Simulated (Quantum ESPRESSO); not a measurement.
**Bands by layer and vacuum level of the (100) face of rock-salt MgO (16-atom slab)**

Wanted: the bands by layer, the work function or ionisation potential, and valence spectra of the (100) face of rock-salt MgO (16-atom slab).

Main program and level: Quantum ESPRESSO 7.5; DFT, PBEsol, plane waves, ultrasoft GBRV pseudopotentials, scalar-relativistic.

This is a report of a sequence of runs, with most program output left out.

### Step 1. Starting point

The cell holds 16 atoms: 8 Mg and 8 O. Its edges and angles: a = 2.982 Å, b = 4.217 Å, c = 30.759 Å, α = 90.0°, β = 90.0°, γ = 135.0°. It derives from MgO. How the cell was made: stoichiometric; both faces alike; atoms in the cell: 16. Regions: L1, 2 atoms (1 O and 1 Mg); L2, 2 atoms (1 O and 1 Mg); L3, 2 atoms (1 O and 1 Mg); mid, 4 atoms (2 Mg and 2 O); rest, 6 atoms (3 Mg and 3 O). Vacuum lies along c.

### Step 2. Relaxation

Levels and vacuum steps follow bond lengths, so the atoms are relaxed first. 4 atoms are held to stand for the bulk.

Input file relax.in:

```
&control
  calculation = 'relax'
  prefix = 'pes'
  outdir = './tmp'
  pseudo_dir = './pp'
  tprnfor = .true.
  nstep = 45
  forc_conv_thr = 0.00117
/
&system
  ibrav = 0
  nat = 16
  ntyp = 2
  ecutwfc = 40.0
  ecutrho = 200.0
  occupations = 'smearing'
  nbnd = 77
  smearing = 'fd'
  degauss = 0.00147
/
&electrons
  conv_thr = 9.6e-08
  mixing_beta = 0.3
  electron_maxstep = 120
  mixing_mode = 'local-TF'
/
&ions
/
ATOMIC_SPECIES
Mg 24.3050 mg_pbesol_v1.4.uspp.F.UPF
O 15.9990 o_pbesol_v1.2.uspp.F.UPF
CELL_PARAMETERS angstrom
 2.981869296 0.000000000 0.000000000
 -2.981869296 2.981869296 0.000000000
 0.000000000 0.000000000 30.759500000
ATOMIC_POSITIONS crystal
Mg 1.000000000 1.000000000 0.739917749
O 1.000000000 0.500000000 0.739917749
Mg 1.000000000 0.500000000 0.671369821
O 1.000000000 1.000000000 0.671369821
Mg 1.000000000 1.000000000 0.602821892
O 1.000000000 0.500000000 0.602821892
Mg 1.000000000 0.500000000 0.534273964 0 0 0
O 1.000000000 1.000000000 0.534273964 0 0 0
Mg 1.000000000 1.000000000 0.465726036 0 0 0
O 1.000000000 0.500000000 0.465726036 0 0 0
Mg 1.000000000 0.500000000 0.397178108
O 1.000000000 1.000000000 0.397178108
Mg 1.000000000 1.000000000 0.328630179
O 1.000000000 0.500000000 0.328630179
Mg 1.000000000 0.500000000 0.260082251
O 1.000000000 1.000000000 0.260082251
K_POINTS automatic
10 10 1 0 0 0
```

On the command line:

```bash
> OMP_NUM_THREADS=1 mpirun -n 4 pw.x -nk 4 -in relax.in > relax.out
```

It took 12 min on 4 MPI ranks of Arm Neoverse V1, shared host; 49 min of CPU time.

Step by step:

```
step  energy less that of the first step (eV)  largest force (eV/Å)
   1                                   0.0000                0.4312
   2                                  -0.0123                0.2640
   3                                  -0.0192                0.0891
   4                                  -0.0203                0.0250
```

The atoms that moved most (Å):

```
atom     dx     dy      dz  length
  O2  0.000  0.000   0.024   0.024
 O16  0.000  0.000  -0.024   0.024
Mg15  0.000  0.000   0.024   0.024
 Mg1  0.000  0.000  -0.024   0.024
```

This step gave:

| Item | Value |
| --- | --- |
| free energy | -17153.4959 eV |
| Fermi energy | 2.613 eV |
| gap on the k-mesh | 3.753 eV |

The relaxation ends 1.3 meV an atom lower, with a reported largest force of 0.025 eV/Å.

### Step 3. Self-consistent run

The self-consistent run comes first.

Input file scf.in:

```
&control
  calculation = 'scf'
  prefix = 'pes'
  outdir = './tmp'
  pseudo_dir = './pp'
  tprnfor = .true.
/
&system
  ibrav = 0
  nat = 16
  ntyp = 2
  ecutwfc = 40.0
  ecutrho = 200.0
  occupations = 'smearing'
  nbnd = 77
  smearing = 'fd'
  degauss = 0.00147
/
&electrons
  conv_thr = 9.6e-08
  mixing_beta = 0.3
  electron_maxstep = 120
  mixing_mode = 'local-TF'
/
ATOMIC_SPECIES
Mg 24.3050 mg_pbesol_v1.4.uspp.F.UPF
O 15.9990 o_pbesol_v1.2.uspp.F.UPF
CELL_PARAMETERS angstrom
 2.981869120 0.000000000 0.000000000
 -2.981869120 2.981869120 0.000000000
 0.000000000 0.000000000 30.759497730
ATOMIC_POSITIONS crystal
Mg 1.000000000 1.000000000 0.739153260
O 1.000000000 0.500000000 0.740698930
Mg 1.000000000 0.500000000 0.671471340
O 1.000000000 1.000000000 0.671264950
Mg 1.000000000 1.000000000 0.602807610
O 1.000000000 0.500000000 0.602825860
Mg 1.000000000 0.500000000 0.534273960
O 1.000000000 1.000000000 0.534273960
Mg 1.000000000 1.000000000 0.465726040
O 1.000000000 0.500000000 0.465726040
Mg 1.000000000 0.500000000 0.397192390
O 1.000000000 1.000000000 0.397174140
Mg 1.000000000 1.000000000 0.328528660
O 1.000000000 0.500000000 0.328735050
Mg 1.000000000 0.500000000 0.260846740
O 1.000000000 1.000000000 0.259301070
K_POINTS automatic
12 12 1 0 0 0
```

On the command line:

```bash
> OMP_NUM_THREADS=1 mpirun -n 4 pw.x -nk 4 -in scf.in > scf.out
```

Elapsed: 5.8 min, on 4 MPI ranks; 23 min of CPU time.

Numbers from this step:

- Fermi energy: 2.620 eV

### Step 4. Planar potential and vacuum level

pp.x writes the bare plus Hartree potential and average.x takes its planar mean, whose flat part in the vacuum is the vacuum level.

Input file pp.in:

```
&inputpp
  prefix = 'pes'
  outdir = './tmp'
  filplot = 'v.dat'
  plot_num = 11
/
```

Input file average.in:

```
1
v.dat
1.0
400
3
3.779
```

On the command line:

```bash
> OMP_NUM_THREADS=1 pp.x -in pp.in > pp.out
> OMP_NUM_THREADS=1 average.x < average.in > average.out
```

Run time: 2.2 s. Hardware: 1 MPI rank.

Numbers from this step:

- ionisation potential, upper face: 5.283 eV
- upper vacuum level less the lowest empty level (Kohn–Sham affinity): 1.530 eV
- ionisation potential, lower face: 5.283 eV

The planar mean, electrostatic potential oscillates, so the rows of the table below give means over windows of 2.08 Å about each position, cut where the curve ends. Its maxima inside the range that stand out by 2 % of the span (Å: eV): 9.1: 2.13, 11.2: 2.23, 13.3: 2.20, 15.4: 2.22, 17.5: 2.20, 19.6: 2.23, 21.7: 2.13. Its minima: 8.0: -15.5, 10.1: -15.6, 12.2: -15.7, 14.3: -15.6, 16.5: -15.6, 18.5: -15.7, 20.7: -15.6, 22.8: -15.5.

From the valence-band maximum. Table of planar mean, electrostatic potential by z; means over each step:

z (Å), planar mean, electrostatic potential (eV) and a bar from the least value:
```
     1.04        5.3 ##############################
     3.12        5.3 ##############################
     5.20        5.2 ##############################
     7.28       -2.6 ######
     9.36       -4.8 
    11.44       -4.7 
    13.52       -4.7 
    15.60       -4.7 
    17.68       -4.7 
    19.76       -4.7 
    21.84       -4.7 
    23.92        1.3 ##################
    26.00        5.3 ##############################
    28.08        5.3 ##############################
    30.16        5.3 ##############################
```

### Step 5. Projected DOS and spectra

projwfc.x splits the states by atom and shell, which the spectra need, since each shell has its own cross section.

Input file projwfc.in:

```
&projwfc
  prefix = 'pes'
  outdir = './tmp'
  filpdos = 'pes'
  ngauss = 0
  degauss = 0.00882
  DeltaE = 0.05
  Emin = -27.38
  Emax = 14.62
/
```

On the command line:

```bash
> OMP_NUM_THREADS=1 mpirun -n 4 projwfc.x -in projwfc.in > projwfc.out
```

Run time: 3 s. Hardware: 4 MPI ranks.

This step gave:

```
zero of energy                                 : valence-band maximum
gap from the DOS mesh                          : 3.753 eV
share of occupied states in no projected shell : 0.0197 of the occupied states in the window
```

The DOS has structure finer than the step of the table below, so its rows give means over 1 eV, whole bins alone (the curve runs from -18.8 to 8.98 eV). Peaks (eV: height): total -15.6: 19.4, -3.7: 15.3, -0.5: 20.9, 8.1: 6.01; O 2p -3.7: 12.8, -0.5: 20.4; Mg 3s -16.0: 1.16, -3.7: 1.94, 7.8: 1.84, 8.2: 1.91; Mg 3p* 6.6: 1.90, 7.3: 1.99, 8.1: 3.70, 8.7: 3.76; O 2s -15.6: 18.6.

* holds the states left over by the projection beside any projected weight of its own. Table of DOS by E, zero at the valence-band maximum; means over each step; values in states/eV/cell:

```
E (eV)   total     O 2p   Mg 3s   Mg 3p*     O 2s
   -18       0        0       0        0        0
   -17    1.21  0.00248   0.387  0.00254    0.813
   -16    10.8   0.0260   0.967   0.0251     9.72
   -15    4.00  0.00705   0.140  0.00604     3.83
   -14       0        0       0        0        0
   -13       0        0       0        0        0
   -12       0        0       0        0        0
   -11       0        0       0        0        0
   -10       0        0       0        0        0
    -9       0        0       0        0        0
    -8       0        0       0        0        0
    -7       0        0       0        0        0
    -6       0        0       0        0        0
    -5   0.139    0.104  0.0337   7.0e-4   7.0e-4
    -4    7.72     6.29    1.13    0.186    0.110
    -3    7.42     6.18   0.823    0.222    0.189
    -2    8.54     7.82   0.310    0.330   0.0826
    -1    18.5     17.8   0.150    0.491   0.0395
     0    5.72     5.60  0.0141   0.0978  0.00584
     1       0        0       0        0        0
     2       0        0       0        0        0
     3  1.7e-4        0  8.2e-5   4.8e-5   3.2e-5
     4   0.445   0.0363   0.190    0.163   0.0554
     5    1.03   0.0786   0.346    0.523   0.0788
     6    1.94    0.132   0.554     1.12    0.134
     7    3.00    0.237   0.895     1.66    0.202
     8    4.85    0.389    1.52     2.67    0.266
```

Simulated valence spectra by photon energy, shown to 13 eV, since a deeper line would dwarf them at some energies; the 100 % can be that line's tail at the edge; this run's widths, added to any smearing of the DOS itself: Gaussian 0.15 eV, Lorentzian 0.05 eV. Intensity against binding energy, zero at the valence-band maximum; values in % of the maximum within 13 eV:

```
binding energy (eV)  21.2 eV   60 eV  1486.7 eV  8047.8 eV  9251.7 eV
               -1.0    0.413   0.395      0.473      0.245      0.233
               -0.5    0.897   0.869      0.960      0.424      0.398
                0.0     16.1    16.2       15.6       4.93       4.42
                0.5     96.4    97.6       94.6       32.1       29.1
                1.0     92.3    80.7       96.1       36.1       33.2
                1.5     66.4    60.9       73.4       35.4       33.5
                2.0     38.3    35.6       48.6       31.5       30.6
                2.5     27.8    25.2       40.4       31.7       31.2
                3.0     27.0    26.5       49.0       49.3       49.3
                3.5     50.4    43.9       88.7       90.0       90.0
                4.0     27.3    21.8       48.0       50.4       50.6
                4.5     5.64    4.31       11.2       13.6       13.7
                5.0    0.413   0.354      0.764      0.801      0.803
                5.5    0.219   0.194      0.427      0.446      0.446
                6.0    0.145   0.131      0.313      0.338      0.338
                6.5    0.106  0.0973      0.260      0.294      0.294
                7.0   0.0816  0.0763      0.234      0.277      0.278
                7.5   0.0652  0.0623      0.223      0.277      0.278
                8.0   0.0536  0.0525      0.223      0.288      0.289
                8.5   0.0449  0.0454      0.231      0.310      0.311
                9.0   0.0382  0.0402      0.248      0.342      0.344
                9.5   0.0330  0.0365      0.273      0.386      0.388
               10.0   0.0288  0.0340      0.308      0.445      0.448
               10.5   0.0253  0.0325      0.358      0.526      0.529
               11.0   0.0225  0.0322      0.427      0.635      0.639
               11.5        -  0.0331      0.525      0.789      0.794
               12.0        -  0.0358      0.669       1.01       1.02
               12.5        -  0.0411      0.890       1.35       1.36
```

Maxima picked by a test of local sharpness, so broad peaks and shoulders can be missing; peaks within 0.45 eV of a curve's cut are left out. Valence peaks, by row:

```
photon energy (eV)  binding energy (eV)  height (% of the maximum within 13 eV)  main shell  its share (%)
              21.2                3.699                                   58.03        O 2p          99.26
              21.2                2.499                                   28.13        O 2p          99.64
              21.2               0.8989                                   94.06        O 2p          99.94
              21.2               0.5489                                     100        O 2p          99.95
                60                15.65                                   30.64        O 2s          98.75
                60                 15.4                                    27.7        O 2s          98.94
                60                3.649                                   47.94        O 2p          97.93
                60                3.349                                   45.85        O 2p          97.66
                60                2.499                                    25.6        O 2p          98.49
                60               0.8989                                   82.27        O 2p          99.75
                60               0.5489                                     100        O 2p          99.82
              1487                 15.7                                    1254        O 2s           99.1
              1487                3.649                                     100        O 2p          57.13
              1487                3.349                                   86.36        O 2p          53.21
              1487                2.499                                   40.84        O 2p          66.79
              1487               0.9489                                   96.89        O 2p          94.84
              1487               0.5489                                   98.52        O 2p          96.22
              8048                 15.7                                    1947        O 2s          98.74
              8048                3.649                                     100       Mg 3s          56.29
              8048                3.349                                   89.31       Mg 3s          51.72
              8048                1.899                                   33.55        O 2p          36.63
              8048                1.299                                   37.63        O 2p          64.32
              8048               0.5489                                   33.63        O 2p          82.03
              9252                 15.7                                    1962        O 2s          98.71
              9252                3.649                                     100       Mg 3s          58.09
              9252                3.349                                   89.39       Mg 3s          53.31
              9252                1.899                                   32.52       Mg 3s          35.42
              9252                1.349                                    35.1        O 2p           58.5
              9252               0.5489                                   30.48        O 2p          79.89
```

The intensity has structure finer than the step of the table below, so its rows give means over 0.5 eV, whole bins alone (the curve runs from -18.8 to 1.38 eV). Peaks (eV: height): Mg L2,3 -16.12: 64.6, -3.62: 99.2; O K -3.62: 55.9, -0.82: 100.0; O K, E along x -3.62: 56.6, -0.92: 99.2; O K, E along y -3.62: 56.6, -0.92: 99.2; O K, E along z -3.62: 54.7, -0.62: 117.

Shapes are the site's partial DOS without matrix elements, which overweights lines from ligand s bands. The intensity by emission energy less the core level's binding energy, zero at the valence-band maximum; means over each step; values in % of the unpolarised maximum:

```
emission energy less the core level's binding energy (eV)  Mg L2,3     O K  O K, E along x  O K, E along y  O K, E along z
                                                    -18.5  0.00304  0.0237          0.0237          0.0237          0.0237
                                                    -18.0  0.00555  0.0256          0.0256          0.0256          0.0257
                                                    -17.5    0.625  0.0287          0.0285          0.0285          0.0292
                                                    -17.0     20.9  0.0426          0.0408          0.0408          0.0462
                                                    -16.5     53.4  0.0937          0.0883          0.0883           0.105
                                                    -16.0     60.8   0.180           0.173           0.173           0.194
                                                    -15.5     31.9   0.157           0.146           0.146           0.178
                                                    -15.0     5.14  0.0778          0.0734          0.0734          0.0865
                                                    -14.5   0.0386  0.0452          0.0448          0.0448          0.0459
                                                    -14.0  0.00383  0.0453          0.0454          0.0454          0.0453
                                                    -13.5  0.00242  0.0485          0.0486          0.0486          0.0482
                                                    -13.0  0.00174  0.0526          0.0528          0.0528          0.0522
                                                    -12.5  0.00136  0.0576          0.0578          0.0578          0.0571
                                                    -12.0  0.00114  0.0635          0.0638          0.0638          0.0628
                                                    -11.5   1.0e-3  0.0704          0.0708          0.0708          0.0696
                                                    -11.0   9.2e-4  0.0787          0.0792          0.0792          0.0777
                                                    -10.5   8.9e-4  0.0886          0.0892          0.0892          0.0874
                                                    -10.0   8.9e-4   0.101           0.101           0.101          0.0991
                                                     -9.5   9.2e-4   0.115           0.116           0.116           0.113
                                                     -9.0   9.9e-4   0.134           0.135           0.135           0.131
                                                     -8.5  0.00111   0.157           0.159           0.159           0.154
                                                     -8.0  0.00130   0.188           0.190           0.190           0.184
                                                     -7.5  0.00157   0.229           0.232           0.232           0.224
                                                     -7.0  0.00200   0.287           0.291           0.291           0.280
                                                     -6.5  0.00271   0.374           0.380           0.380           0.364
                                                     -6.0  0.00400   0.517           0.525           0.525           0.501
                                                     -5.5  0.00691   0.792           0.806           0.806           0.764
                                                     -5.0    0.512    1.72            1.76            1.76            1.66
                                                     -4.5     19.5    8.95            9.12            9.12            8.60
                                                     -4.0     64.9    33.9            34.7            34.7            32.4
                                                     -3.5     89.5    51.8            53.1            53.1            49.3
                                                     -3.0     43.4    33.8            35.7            35.7            30.0
                                                     -2.5     20.2    31.8            33.1            33.1            29.1
                                                     -2.0     17.9    45.0            47.0            47.0            40.9
                                                     -1.5     16.6    73.1            73.4            73.4            72.4
                                                     -1.0     7.89    97.2            96.4            96.4            98.9
                                                     -0.5     3.46    86.7            78.7            78.7             103
                                                      0.0    0.410    27.8            27.9            27.9            27.7
                                                      0.5  0.00369    3.73            3.73            3.73            3.74
                                                      1.0  0.00169    1.48            1.44            1.44            1.55
```

Window up to 9.0 eV. Shell moments, by row:

```
element  shell  occupied states an atom  centre of occupied part (eV)  rms width of occupied part (eV)  centre up to the window's top (eV)  rms width up to the window's top (eV)
     Mg     3s                   0.4941                        -8.108                            6.321                            -0.08889                                  8.896
     Mg    3p*                   0.1702                        -2.273                            2.433                               6.065                                  3.716
      O     2s                    1.849                        -15.37                            2.203                              -14.16                                  5.507
      O     2p                    5.477                        -1.787                            1.275                              -1.562                                  1.908
```

[end of part 1 of 2]

[Logs are printed without paths, hosts, clocks, repeated set-up lines and the standing remarks that a program may print on its own settings, such as how far it seeks lower states.]

[Hosts, paths, dates, database ids (printed as entryN), source tags and the programs' standing remarks are cut or masked in the printed files.]

[Maps of the electrostatic potential energy from the unnamed code leave out the sawtooth potential of an applied field or a dipole correction, so their vacuum need not be flat; work functions include it.]
